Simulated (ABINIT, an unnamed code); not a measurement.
# How the form of the self-energy moves the gap of SnS2 (P6_3mc), part 2 of 2

Wanted: the gap of SnS2 (P6_3mc) under several approximations.

ABINIT 10.8.3; PBEsol and many-body steps on it, plane waves. Known limits of the many-body steps: not at the basis limit; no spin-orbit coupling; coarse k mesh.

So far. Step 4 (G0W0, Godby-Needs plasmon pole): The gap on the mesh goes from 1.90 eV to 2.99 eV, a correction of +1.09 eV. Step 5 (G0W0, Hybertsen-Louie plasmon pole): Against G0W0 in ABINIT (3×3×1 mesh, 304 bands, screening to 141.5 eV, Godby-Needs plasmon pole), the gap moves by +0.108 eV.

## (6) G0W0, von der Linden-Horsch plasmon pole

Level of this step: G0W0 on PBEsol, plane waves, norm-conserving pseudopotentials (ABINIT).

Contents of run.abi:

```
acell 3*1.0 Angstrom
rprim 
  3.675846880480 -0.000000000020 0.000000000000
  -1.837923440222 3.183376778928 0.000000000000
  0.000000000000 0.000000000000 12.338948620000
ntypat 2
znucl 50 16
natom 6
typat 1 1 2 2 2 2
xred 
  0.333333333333 0.666666666667 0.625000000000
  0.666666666667 0.333333333333 0.125000000000
  0.666666666667 0.333333333333 0.743404120000
  0.333333333333 0.666666666667 0.243404120000
  0.000000000000 0.000000000000 0.006587810000
  0.000000000000 0.000000000000 0.506587810000
pp_dirpath "pseudos"
pseudos "Sn.upf, S.upf"
ecut 38
ngkpt 3 3 1
nshiftk 1
shiftk 0 0 0
kptopt 1
chksymbreak 0
istwfk *1
occopt 1
irdwfk 1
optdriver 4
nband 304
gwcalctyp 0
ecutsigx 38
symsigma 1
nkptgw 2
kptgw 
  0.0000000000 0.0000000000 0.0000000000
  0.3333333333 0.0000000000 0.0000000000
bdgw 
  32 36
  33 36
ecuteps 5.2
irdscr 1
ppmodel 3
indata_prefix "in"
outdata_prefix "out"
tmpdata_prefix "tmp"
```

Launch:

```bash
$ OMP_NUM_THREADS=1 mpirun -n 8 abinit run.abi > log
```

Numbers of over 12 decimals in the logs are rounded to 6 here.

The log of the run:

```text
.Version 10.8.3 of ABINIT. v10.8.2 released Aug 2026.

 Symmetries : space group P6_3 m c (#186); Bravais hP (primitive hexag.)
[... echo of the input left out ...]
== DATASET  1 ==================================================================
-   mpi_nproc: 8, omp_nthreads: 1 (-1 if OMP is not activated)

--- !DatasetInfo
iteration_state: {dtset: 1, }
dimensions: {natom: 6, nkpt: 3, mband: 304, nsppol: 1, nspinor: 1, nspden: 1, mpw: 11033, }
cutoff_energies: {ecut:  38.0, pawecutdg:  -1.0, }
[...]
Band     E0 <VxcDFT>   SigX SigC(E0)      Z dSigC/dE  Sig(E)    E-E0       E
[...]
35   5.733 -12.635  -8.694  -3.868   0.840  -0.191 -12.574   0.061   5.794
       36   5.996 -12.763  -8.698  -3.961   0.839  -0.192 -12.676   0.087   6.083

== END DATASET(S) ==============================================================
================================================================================

 -outvars: echo values of variables after computation  --------
           etotal      0.0000000000E+00
            nband         304
             nkpt           3
          spgroup         186
 [... the other variables as echoed above ...]

 Calculation completed.
```

Numbers from this step:

```yaml
g0w0_gap_on_the_points_computed: 3.100 eV
starting_gap_on_the_mesh: 1.901 eV
k_of_the_valence_top: 0, 0, 0
k_of_the_conduction_bottom: 0.3333, 0, 0
least_direct_g0w0_gap_on_the_computed_points: 3.117 eV
```

Against G0W0 in ABINIT (3×3×1 mesh, 304 bands, screening to 141.5 eV, Godby-Needs plasmon pole), the gap moves by +0.109 eV.

## (7) One-shot Hartree-Fock

This step: one-shot Hartree-Fock on PBEsol, plane waves, norm-conserving pseudopotentials.

Edit run.abi of step 6 so:

```diff
@@ -28,4 +28,4 @@
 optdriver 4
-nband 304
-gwcalctyp 0
+nband 38
+gwcalctyp 5
 ecutsigx 38
@@ -39,5 +39,4 @@
   33 36
-ecuteps 5.2
-irdscr 1
-ppmodel 3
+ixc_sigma 40
+fftgw 31
 indata_prefix "in"
```

The log of the run:

```text
.Version 10.8.3 of ABINIT. v10.8.2 released Aug 2026.

 Symmetries : space group P6_3 m c (#186); Bravais hP (primitive hexag.)
[... echo of the input left out ...]
== DATASET  1 ==================================================================
-   mpi_nproc: 8, omp_nthreads: 1 (-1 if OMP is not activated)

--- !DatasetInfo
iteration_state: {dtset: 1, }
dimensions: {natom: 6, nkpt: 3, mband: 38, nsppol: 1, nspinor: 1, nspden: 1, mpw: 11033, }
cutoff_energies: {ecut:  38.0, pawecutdg:  -1.0, }
[...]
Band     E0 <VxcDFT>   SigX SigC(E0)      Z dSigC/dE  Sig(E)    E-E0       E
[...]
35   5.733 -12.635  -8.694   0.000   1.000   0.000  -8.694   3.941   9.674
       36   5.996 -12.763  -8.698   0.000   1.000   0.000  -8.698   4.065  10.061

== END DATASET(S) ==============================================================
================================================================================

 -outvars: echo values of variables after computation  --------
           etotal      0.0000000000E+00
            nband          38
             nkpt           3
          spgroup         186
 [... the other variables as echoed above ...]

 Calculation completed.
```

This step gave:

* quasiparticle gap on the points computed: 8.876 eV
* starting gap on the mesh: 1.901 eV
* k of the valence top: 0.3333, 0, 0
* k of the conduction bottom: 0.3333, 0, 0
* least direct quasiparticle gap on the computed points: 8.876 eV

Against G0W0 in ABINIT (3×3×1 mesh, 304 bands, screening to 141.5 eV, Godby-Needs plasmon pole), the gap moves by +5.885 eV.

## (8) The runs together

| run | mesh | bands | screening cutoff (eV) | DFT gap (eV) | gap on the mesh (eV) | direct (eV) | ε∞ used |
| --- | --- | --- | --- | --- | --- | --- | --- |
| G0W0, Godby-Needs plasmon pole | 3×3×1 | 304 | 141.5 | 1.901 | 2.991 | 3.022 | 12.35 |
| G0W0, Hybertsen-Louie plasmon pole | 3×3×1 | 304 | 141.5 | 1.901 | 3.099 | 3.099 | 12.35 |
| G0W0, von der Linden-Horsch plasmon pole | 3×3×1 | 304 | 141.5 | 1.901 | 3.100 | 3.117 | 12.35 |
| one-shot Hartree-Fock | 3×3×1 | - | - | 1.901 | 8.876 | 8.876 | - |

## (9) Results

| Quantity | Value |
| --- | --- |
| G0W0, Godby-Needs plasmon pole | 2.991 eV |
| G0W0, Hybertsen-Louie plasmon pole | 3.099 eV |
| G0W0, von der Linden-Horsch plasmon pole | 3.100 eV |
| one-shot Hartree-Fock | 8.876 eV |
| known limits | not at the basis limit; no spin-orbit coupling; coarse k mesh |

In words: G0W0, Hybertsen-Louie plasmon pole: +0.108 eV against G0W0, Godby-Needs plasmon pole. G0W0, von der Linden-Horsch plasmon pole: +0.109 eV against G0W0, Godby-Needs plasmon pole. One-shot Hartree-Fock: +5.885 eV against G0W0, Godby-Needs plasmon pole. Bare exchange alone opens the gap to 8.88 eV; against G0W0, correlation takes back 5.88 eV. Bands and cutoff are finite, so the gap is not at the basis limit. The miss can reach some tenths of an eV and take either sign; the mesh is an error of its own. In the G0W0 runs levels were corrected at 2 k points alone, so a gap called «on the mesh» is the least over those, and an edge elsewhere would be missed. A denser mesh or path gives a starting gap of 1.32 eV: the GW mesh misses a band edge, so its gaps are not the fundamental one. The 3×3×1 mesh is coarse for this cell, which bears on the long-range parts of exchange and screening. The many-body steps are scalar-relativistic: spin-orbit coupling is not in them.

[Paths, hosts, dates, memory and timing lines, banners, echoed tables and standing remarks are left out of the program output.]

[Logs are printed without paths, hosts, clocks, repeated set-up lines and the standing remarks that a program may print on its own settings, such as how far it seeks lower states.]

[Runs of the session that timed out or met a known fault of the program may be left out.]

[Hosts, paths, dates, database ids (printed as entryN), source tags and the programs' standing remarks are cut or masked in the printed files.]

[G0W0 gaps are taken among the corrected bands and points alone; a level outside them can change the order at an edge.]

[Where the unnamed code stands beside ABINIT at settings called matched, ABINIT's density can come from a denser mesh and the files from another edition; pairs whose starting gaps differed by over 0.03 eV were left out, so agreement reads better than it is.]
